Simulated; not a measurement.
**Where Te_S puts its levels in the gap of SrAl2S4 (Cccm)**

Charge states of Te_S in SrAl2S4 (Cccm), set against the band edges. Model: a cell of 56 host atoms with 1 S taken out and 1 Te put in.

Calculated with an electronic-structure code; place-levels on PBEsol runs: charge-transition levels and formation energies with image-charge correction and potential alignment at the atomic sites.

## (1) Starting point

The cell holds 56 atoms: 8 Sr, 16 Al, 31 S and 1 Te. Cell: a = 14.695 Å, b = 11.978 Å, c = 11.937 Å, α = 75.8°, β = 52.2°, γ = 52.0°. It derives from SrAl2S4 (space group Cccm). Nearest the centre at fractional (0.417, 0.417, 0.833): Te54 at 0.00 Å, Al12 at 2.27 Å, Al14 at 2.27 Å, Sr6 at 3.11 Å, Sr8 at 3.11 Å, S48 at 3.44 Å, S49 at 3.45 Å, S52 at 3.45 Å.

Screening for the image-charge correction: ε∞ = (5.15, 4.65, 4.64), ε0 = (9.32, 8.46, 7.92), from a response run on this crystal (DFPT, PBEsol) at that run's own cell.

The cell's shortest repeat is 11.8 Å.

## (2) What was run first

A transition level is the Fermi level at which two charge states cost the same, so each charge needs its own total energy, at its own relaxed structure.

Each atom starts 0.05 Å or so off its site in a random direction: a symmetric start keeps its symmetry, and would miss off-centre moves and Jahn–Teller distortions. Forces are taken at one point at (¼, ¼, ¼). The cell holds 1 electron more than the neutral one, with a uniform background that keeps it neutral on the whole. The electron count is odd, so at least one spin is unpaired; this run locks the moment at 1 μB.

The sampling was tested on the host first: at the k-points planned (1x1x1 shifted 0.25 0.25 0.25) its energy lies 0.001 eV an atom from the dense-mesh value, under the bound of 0.02 eV set for this test; that bounds the host's error, not the defect's.

One state's input; the others differ in charge, spin, start and seed, and in occupations where the table says so.

File qm1_M1.relax/input.yaml:

```yaml
crystal:
  lattice:
    - [0.0, 10.36681709, 10.41477452]
    - [5.91708563, 0.0, 10.41477452]
    - [5.91708563, 10.36681709, 0.0]
  atoms:
    - { symbol: Sr, position: [0.375, 0.875, 0.125] }
    - { symbol: Sr, position: [0.375, 0.875, 0.625] }
[... 3 atom lines left out ...]
    - { symbol: Sr, position: [0.125, 0.625, 0.875] }
[... 1 atom line left out ...]
    - { symbol: Sr, position: [0.625, 0.125, 0.875] }
    - { symbol: Al, position: [0.11860939, 0.88139061, 0.11981368] }
[... 2 atom lines left out ...]
    - { symbol: Al, position: [0.61860939, 0.38139061, 0.61981368] }
[... 1 atom line left out ...]
    - { symbol: Al, position: [0.38139061, 0.61860939, 0.88018632] }
    - { symbol: Al, position: [0.88139061, 0.11860939, 0.38018632] }
[... 2 atom lines left out ...]
    - { symbol: Al, position: [0.36981368, 0.13018632, 0.86860939] }
[... 2 atom lines left out ...]
    - { symbol: Al, position: [0.13018632, 0.36981368, 0.13139061] }
[... 3 atom lines left out ...]
    - { symbol: S, position: [0.32363615, 0.67636385, 0.09106717] }
    - { symbol: S, position: [0.32363615, 0.67636385, 0.59106717] }
[... 1 atom line left out ...]
    - { symbol: S, position: [0.82363615, 0.17636385, 0.59106717] }
[... 1 atom line left out ...]
    - { symbol: S, position: [0.17636385, 0.82363615, 0.90893283] }
    - { symbol: S, position: [0.67636385, 0.32363615, 0.40893283] }
    - { symbol: S, position: [0.67636385, 0.32363615, 0.90893283] }
    - { symbol: S, position: [0.34106717, 0.15893283, 0.07363615] }
[... 4 atom lines left out ...]
    - { symbol: S, position: [0.15893283, 0.34106717, 0.92636385] }
[... 9 atom lines left out ...]
    - { symbol: S, position: [0.58256904, 0.58256904, 0.66743096] }
    - { symbol: S, position: [0.08256904, 0.58256904, 0.16743096] }
[... 2 atom lines left out ...]
    - { symbol: S, position: [0.58256904, 0.08256904, 0.66743096] }
[... 1 atom line left out ...]
    - { symbol: Te, position: [0.41743096, 0.41743096, 0.83256904] }
[... 1 atom line left out ...]
    - { symbol: S, position: [0.91743096, 0.91743096, 0.83256904] }
  host:
    repeats: [1, 1, 1]
    atoms:
      - { symbol: Sr, position: [0.375, 0.875, 0.125] }
      - { symbol: Sr, position: [0.375, 0.875, 0.625] }
      # ... 54 more atoms of the perfect host
total_charge: -1
basis:
  ecutwfc: 420
  xc_grid: 2
hamiltonian:
  xc: pbesol
kpoints:
  mp_grid: { grid: [1, 1, 1], shift: [0.25, 0.25, 0.25] }
magnetization:
  spin_polarized: true
  initial_magnetization: 1
  spin_locking: { lock_magnetization: hard }
scf:
  occupations: { method: fixed }
  max_iter: 60
output:
  forces: true
  charged_corrections:
    epsilon: [5.15, 4.65, 4.64]
    static_epsilon: [9.32, 8.46, 7.92]
    defect_position: [0.417431, 0.417431, 0.832569]
relax:
  f_tol: 0.02
  max_steps: 80
  random_displacement: { amplitude: 0.05, seed: 7834 }
checkpoint:
  write: "../qm1_M1.relax.run"
  compress: false
  write_wavefunctions: true
  write_every: 100000
```

Started as:

```
$ dft run input.yaml --threads 4 --pin off --max-ram 7536MiB --backend cpu --events-out ev --progress --plain --runs-dir out
```

The relaxed structure is kept and the sampling changed to a 2×2×2 shifted mesh.

The run of this state that the levels use, under PBEsol:

File qm1_M1.point/input.yaml:

```yaml
crystal:
  checkpoint: "../qm1_M1.relax.run"
  host: checkpoint
total_charge: -1
basis:
  ecutwfc: 420
  xc_grid: 2
hamiltonian:
  xc: pbesol
kpoints:
  mp_grid: { grid: [2, 2, 2], shift: [0.5, 0.5, 0.5] }
magnetization:
  spin_polarized: true
  initial_magnetization: 1
  spin_locking: { lock_magnetization: hard }
scf:
  occupations: { method: fermi_dirac, width: 0.01 }
  max_iter: 60
output:
  forces: true
  eigenvalues: true
  charged_corrections:
    epsilon: [5.15, 4.65, 4.64]
    static_epsilon: [9.32, 8.46, 7.92]
    defect_position: [0.417431, 0.417431, 0.832569]
  eigenstates: { localisation: true }
  populations: true
  efg: {}
  band_densities: [{ bands: [v1, v1] }, { bands: [c1, c1] }]
  write_density: true
  write_potential: true
  volumetric_format: npy
checkpoint:
  read: "../qm1_M1.relax.run"
  write: "../qm1_M1.point.run"
  compress: false
  write_wavefunctions: false
  write_every: 100000
```

Relaxations under PBEsol at one point at (¼, ¼, ¼); times on 4 threads of Arm Neoverse V1, shared host:

```csv
charge,moment (μB),occupations,outcome,steps,largest displacement against the far atoms (Å),time
−1,1,fixed,converged,6,0.20,2.6 min
0,0,fixed,converged,6,0.20,70 s
+1,1,fixed,converged,8,0.29,3.6 min
```

Single points under PBEsol at a 2×2×2 shifted mesh; times on 4 threads of Arm Neoverse V1, shared host:

```csv
charge,moment (μB),occupations,outcome,time
−1,1,fermi-dirac,converged,3.9 min
0,0,fermi-dirac,converged,89 s
+1,1,fermi-dirac,converged,3.6 min
```

Distances (Å) from Te54 to the nearest atoms after relaxation with PBEsol:

```csv
charge,moment (μB),1.,2.,3.,4.,5.,6.
−1,1,Al 2.57,Al 2.57,Sr 3.21,Sr 3.21,S 3.39,S 3.40
0,0,Al 2.57,Al 2.57,Sr 3.21,Sr 3.21,S 3.38,S 3.40
+1,1,Al 2.61,Al 2.63,Sr 3.22,Sr 3.35,S 3.40,S 3.41
```

## (3) Levels against the band edges, PBEsol

A charged cell interacts with its images and the background, and its potential has another zero than the host's. place-levels removes the first by a point-charge model, screened by the static dielectric constant since the ions have relaxed around the charge, and the second by comparing potentials at atoms far from the defect.

The host is a run of the defect-free crystal in the same cutoffs, grids and k-points, so that basis and sampling errors cancel in part in the differences. Its band edges come from a run of the primitive cell that searches the zone for them. The host is run in a cell of 28 atoms on a matching mesh. Chemical potentials are energies per atom of S (S12 rings, Pnnm, not the stable S8 form) and Te (trigonal tellurium), run with the same functional and cutoff.

File levels.point.yaml:

```yaml
host:
  run: host.point.run
  levels_from: { run: edges.point.run }
states: [qm1_M1.point.run, q0.point.run, qp1_M1.point.run]
geometry_from:
  qm1_M1.point.run: qm1_M1.relax.run
  q0.point.run: q0.relax.run
  qp1_M1.point.run: qp1_M1.relax.run
  host.point.run: host.relax.run
chemical_potentials:
  S:
    energy: -884.879081
    dataset: "<sha256 of the dataset>"
  Te:
    energy: -6901.512744
    dataset: <sha256 of the dataset>
epsilon: [5.15, 4.65, 4.64]
static_epsilon: [9.32, 8.46, 7.92]
vertical:
  - { from: qm1_M1.point.run, to: qm1_M1.point_neutral.run }
  - { from: qp1_M1.point.run, to: qp1_M1.point_neutral.run }
```

Started as:

```
$ dft place-levels levels.point.yaml -- --threads 4 --pin off --max-ram 7536MiB
```

Numbers of over 12 decimals in the logs are rounded to 6 here.

The program printed:

```text
[... repeated set-up lines and file paths are left out, and long positions are rounded to six places ...]
(+1/0) 0.007 eV beneath the valence edge (-0.035 eV without the band-filling correction), in the valence band
(0/-1) 3.844 eV above the valence edge (+4.108 eV without the band-filling correction), in the conduction band
formation energy of charge +1: +1.584 eV with the Fermi level at the valence edge
formation energy of charge 0: +1.577 eV with the Fermi level at the valence edge
formation energy of charge -1: +5.422 eV with the Fermi level at the valence edge
vertical -1 to 0: no energy, since no alignment is typed
  the change from vertical[0].from (qm1_M1.point.run) to vertical[0].to (qm1_M1.point_neutral.run): by its potential at epsilon [5.15, 4.65, 4.64] it stands at 0.759 0.764 0.739, with an rms radius of about 6.5 Å (4.0 3.9 3.4 Å across the planes of the cell's [...]
vertical +1 to 0: no energy, since no alignment is typed
  the change from vertical[1].from (qp1_M1.point.run) to vertical[1].to (qp1_M1.point_neutral.run): by its potential at epsilon [5.15, 4.65, 4.64] it stands at 0.408 0.399 0.853, with an rms radius of about 2.9 Å (1.5 1.7 1.9 Å across the planes of the cell's [...]
  edges by pbesol of host.levels_from (edges.point.run), its mesh sampled to repeats of 31.24 Å (the valence edge +0.086 eV and the conduction edge -0.172 eV from those of the host's own run), gap 3.800 eV; the host is sampled to repeats of 23.87 Å
  the defect's cells are sampled to repeats of 23.87 Å, like sampling
  charge +1: -70749.2356 eV with its correction of +0.345 eV, at epsilon [9.32, 8.46, 7.92], aligned at sites: +0.1220 eV, mean over 20 atomic sites at or beyond 5.92 Å from the host's site at [0.4173, 0.4177, 0.8328] by the defect at [0.4174, 0.4174, [...]
  charge 0: +0.000 eV for its dipole among its images, +0.000 omitted
  charge -1: -70736.2787 eV with its correction of +0.010 eV, at epsilon [9.32, 8.46, 7.92], aligned at sites: +0.2136 eV, mean over 20 atomic sites at or beyond 5.92 Å from the host's site at [0.4173, 0.4177, 0.8328] by the defect at [0.4174, 0.4174, [...]
  states[0] (qm1_M1.point.run): levels filled in part (TS 0.003 eV): its energy is of no whole electron's
  of states[2] (qp1_M1.point.run): it parts from the run at its places by a charge that spreads by about 1.9 Å along one vector (1.6 Å or more is wide), by its potential at epsilon [5.15, 4.65, 4.64], taken for that of held ions (one typed too small widens [...]
  of states[1] (q0.point.run): its displacements don't fall off away from the defect: farther atoms stand 0.034 Å off the host's places. [...]
  of states[0] (qm1_M1.point.run): it parts from the run at its places by a charge that spreads by about 4 Å along one vector (1.6 Å or more is wide), by its potential at epsilon [5.15, 4.65, 4.64], taken for that of held ions (one typed too small widens it), [...]
  vertical[0].from (qm1_M1.point.run): levels filled in part (TS 0.003 eV): its energy is of no whole electron's
  of vertical[0].from (qm1_M1.point.run): its displacements don't fall off away from the defect: farther atoms stand 0.036 Å off the host's places. [...]
  of vertical[0].to (qm1_M1.point_neutral.run): its displacements don't fall off away from the defect: farther atoms stand 0.036 Å off the host's places. [...]
  of vertical[1].from (qp1_M1.point.run): its displacements don't fall off away from the defect: farther atoms stand 0.045 Å off the host's places. [...]
  of vertical[1].to (qp1_M1.point_neutral.run): its displacements don't fall off away from the defect: farther atoms stand 0.045 Å off the host's places. [...]
```

It took 0.38 s on 4 threads of Arm Neoverse V1, shared host.

Levels between the charges placed, in eV above the valence top:

```csv
,gap (eV),(+1/0),(0/−1)
PBEsol,3.80,-0.01,3.84
```

Corrections by state:

```csv
charge,moment (μB),image terms and alignment (eV),band filling (eV),ε used,"over the lowest of its charge, as the program ranks them, band filling apart (eV)"
+1,1.0,0.345,-0.028,"principal values (7.92, 8.46, 9.32)",0.000
0,0.0,0.000,-,-,0.000
−1,1.0,0.010,-0.263,"principal values (7.92, 8.46, 9.32)",0.000
```

The charged structures listed were also run neutral, and place-levels reads from each pair, by the potential or the spins, how wide the charge is by which they differ; that can be the carrier of either run.

```csv
charge,rms radius (Å),spread where it is widest against the cell (Å),wide from (Å),reading
+1,2.9,1.90,1.60,wide
−1,6.5,4.00,1.60,wide
```

The neutral runs of these pairs need not share the spin of the lowest neutral state, and very wide values only mean spread over the cell.

From the program's caveats on the states, each cut to its opening words:

- charge +1 (1 μB): it parts from the run at its places by a charge that spreads by about 1.9 Å along one vector (1.6 Å or more is wide), by its potential at epsilon [5.15, 4.65, [...]
- charge +1 (1 μB): a band-filling correction moves a carrier to the host's band edge, which changes its energy by -0.028 eV
- charge +1 (1 μB): its displacements don't fall off away from the defect: farther atoms stand 0.045 Å off the host's places
- charge 0: its displacements don't fall off away from the defect: farther atoms stand 0.034 Å off the host's places
- charge −1 (1 μB): it parts from the run at its places by a charge that spreads by about 4 Å along one vector (1.6 Å or more is wide), by its potential at epsilon [5.15, 4.65, [...]
- charge −1 (1 μB): a band-filling correction moves a carrier to the host's band edge, which changes its energy by -0.263 eV
- charge −1 (1 μB): its displacements don't fall off away from the defect: farther atoms stand 0.036 Å off the host's places
- charge −1 (1 μB): its moments are held at its close (magnetization.spin_locking), by a field of 0.028 eV a Bohr magneton, and its energy and levels are of the state that this [...]

Formation energies (eV), elemental references (Δμ(S) = 0.00 eV, Δμ(Te) = 0.00 eV):

```csv
charge,Fermi level at the valence top,at the conduction bottom
+1,1.58,5.38
0,1.58,1.58
−1,5.42,1.62
```

## (4) Effect of the sampling

The relaxations' own energies give the levels at their sampling, for comparison.

File levels.relax_mesh.yaml:

```yaml
host:
  run: host.relax.run
  levels_from: { run: edges.relax.run }
states: [qm1_M1.relax.run, q0.relax.run, qp1_M1.relax.run]
chemical_potentials:
  S:
    energy: -884.879081
    dataset: "<sha256 of the dataset>"
  Te:
    energy: -6901.512744
    dataset: <sha256 of the dataset>
```

Started as:

```
$ dft place-levels levels.relax_mesh.yaml -- --threads 4 --pin off --max-ram 7536MiB
```

The program printed:

```text
(+1/0) 0.008 eV beneath the valence edge, in the valence band
[...]
formation energy of charge +1: +1.585 eV with the Fermi level at the valence edge
formation energy of charge 0: +1.578 eV with the Fermi level at the valence edge
formation energy of charge -1: +5.448 eV with the Fermi level at the valence edge
  edges by pbesol of host.levels_from (edges.relax.run), its mesh sampled to repeats of 31.24 Å (the valence edge +0.116 eV and the conduction edge -0.173 eV from those of the host's own run), gap 3.800 eV; the host is sampled to repeats of 11.94 Å
[... the lines on each state left out ...]
```

It took 0.14 s on 4 threads.

Levels between neighbouring charges, in eV above the valence top:

```csv
,gap (eV),(+1/0),(0/−1)
"one point at (¼, ¼, ¼)",3.80,-0.01,3.87
a 2×2×2 shifted mesh,3.80,-0.01,3.84
```

Going from one point at (¼, ¼, ¼) to a 2×2×2 shifted mesh moves formation energies against the elements by up to 0.03 eV; band-filling terms, which differ between samplings, are in these energies.

## (5) Summary of results

```json
{
  "gap of the host": "3.80 eV (PBEsol)",
  "level (plus 1/0)": "0.01 eV below the valence top (-0.03 eV above the valence top without the band-filling term)",
  "level (0/minus 1)": "3.84 eV above the valence top, past the conduction bottom (4.11 eV above the valence top without the band-filling term)",
  "lowest of the charges placed, just above the valence top (0.02 eV)": "0",
  "lowest of the charges placed, just below the conduction bottom (0.02 eV)": "0",
  "lowest formation energy at mid-gap of the charges run, elemental references": "1.58 eV"
}
```

In words: Of the charges placed (−1, 0 and +1), 0 is the lowest from 0.02 eV above the valence top to 0.02 eV below the conduction bottom, a gap of 3.80 eV. States placed: +1 at 1 μB; 0 at 0 μB; −1 at 1 μB. Other spin states or structures, where not listed, weren't placed. The program finds carriers beyond a band edge of the host and adds a band-filling term at charge −1 (-0.26 eV) and +1 (-0.03 eV); steps to such a charge show no bound level, and a defect level inside a band would be read the same way. Te is taken at its element; compounds, which aren't counted here, bound the chemical potentials and would shift these formation energies. Going from one point at (¼, ¼, ¼) to a 2×2×2 shifted mesh moves formation energies against the elements by up to 0.03 eV; band-filling terms, which differ between samplings, are in these energies. Keep in mind: PBEsol makes the gap too small and tends to spread out bound carriers; spin–orbit coupling, which can matter with heavy atoms, is left out.

[Logs are printed without paths, hosts, clocks, repeated set-up lines and the standing remarks that a program may print on its own settings, such as how far it seeks lower states.]

[Hosts, paths, dates, database ids (printed as entryN), source tags and the programs' standing remarks are cut or masked in the printed files.]

[Where a table of states has a column of steps, it counts the stored structures, which are thinned; the runs took as many ionic steps or more.]

[A defect's name tells the site on which it was built; relaxed atoms can leave that site.]

[For some hosts the program warned that the k-mesh of the response run may be too coarse for force constants and the static dielectric constant; such warnings are not shown here.]
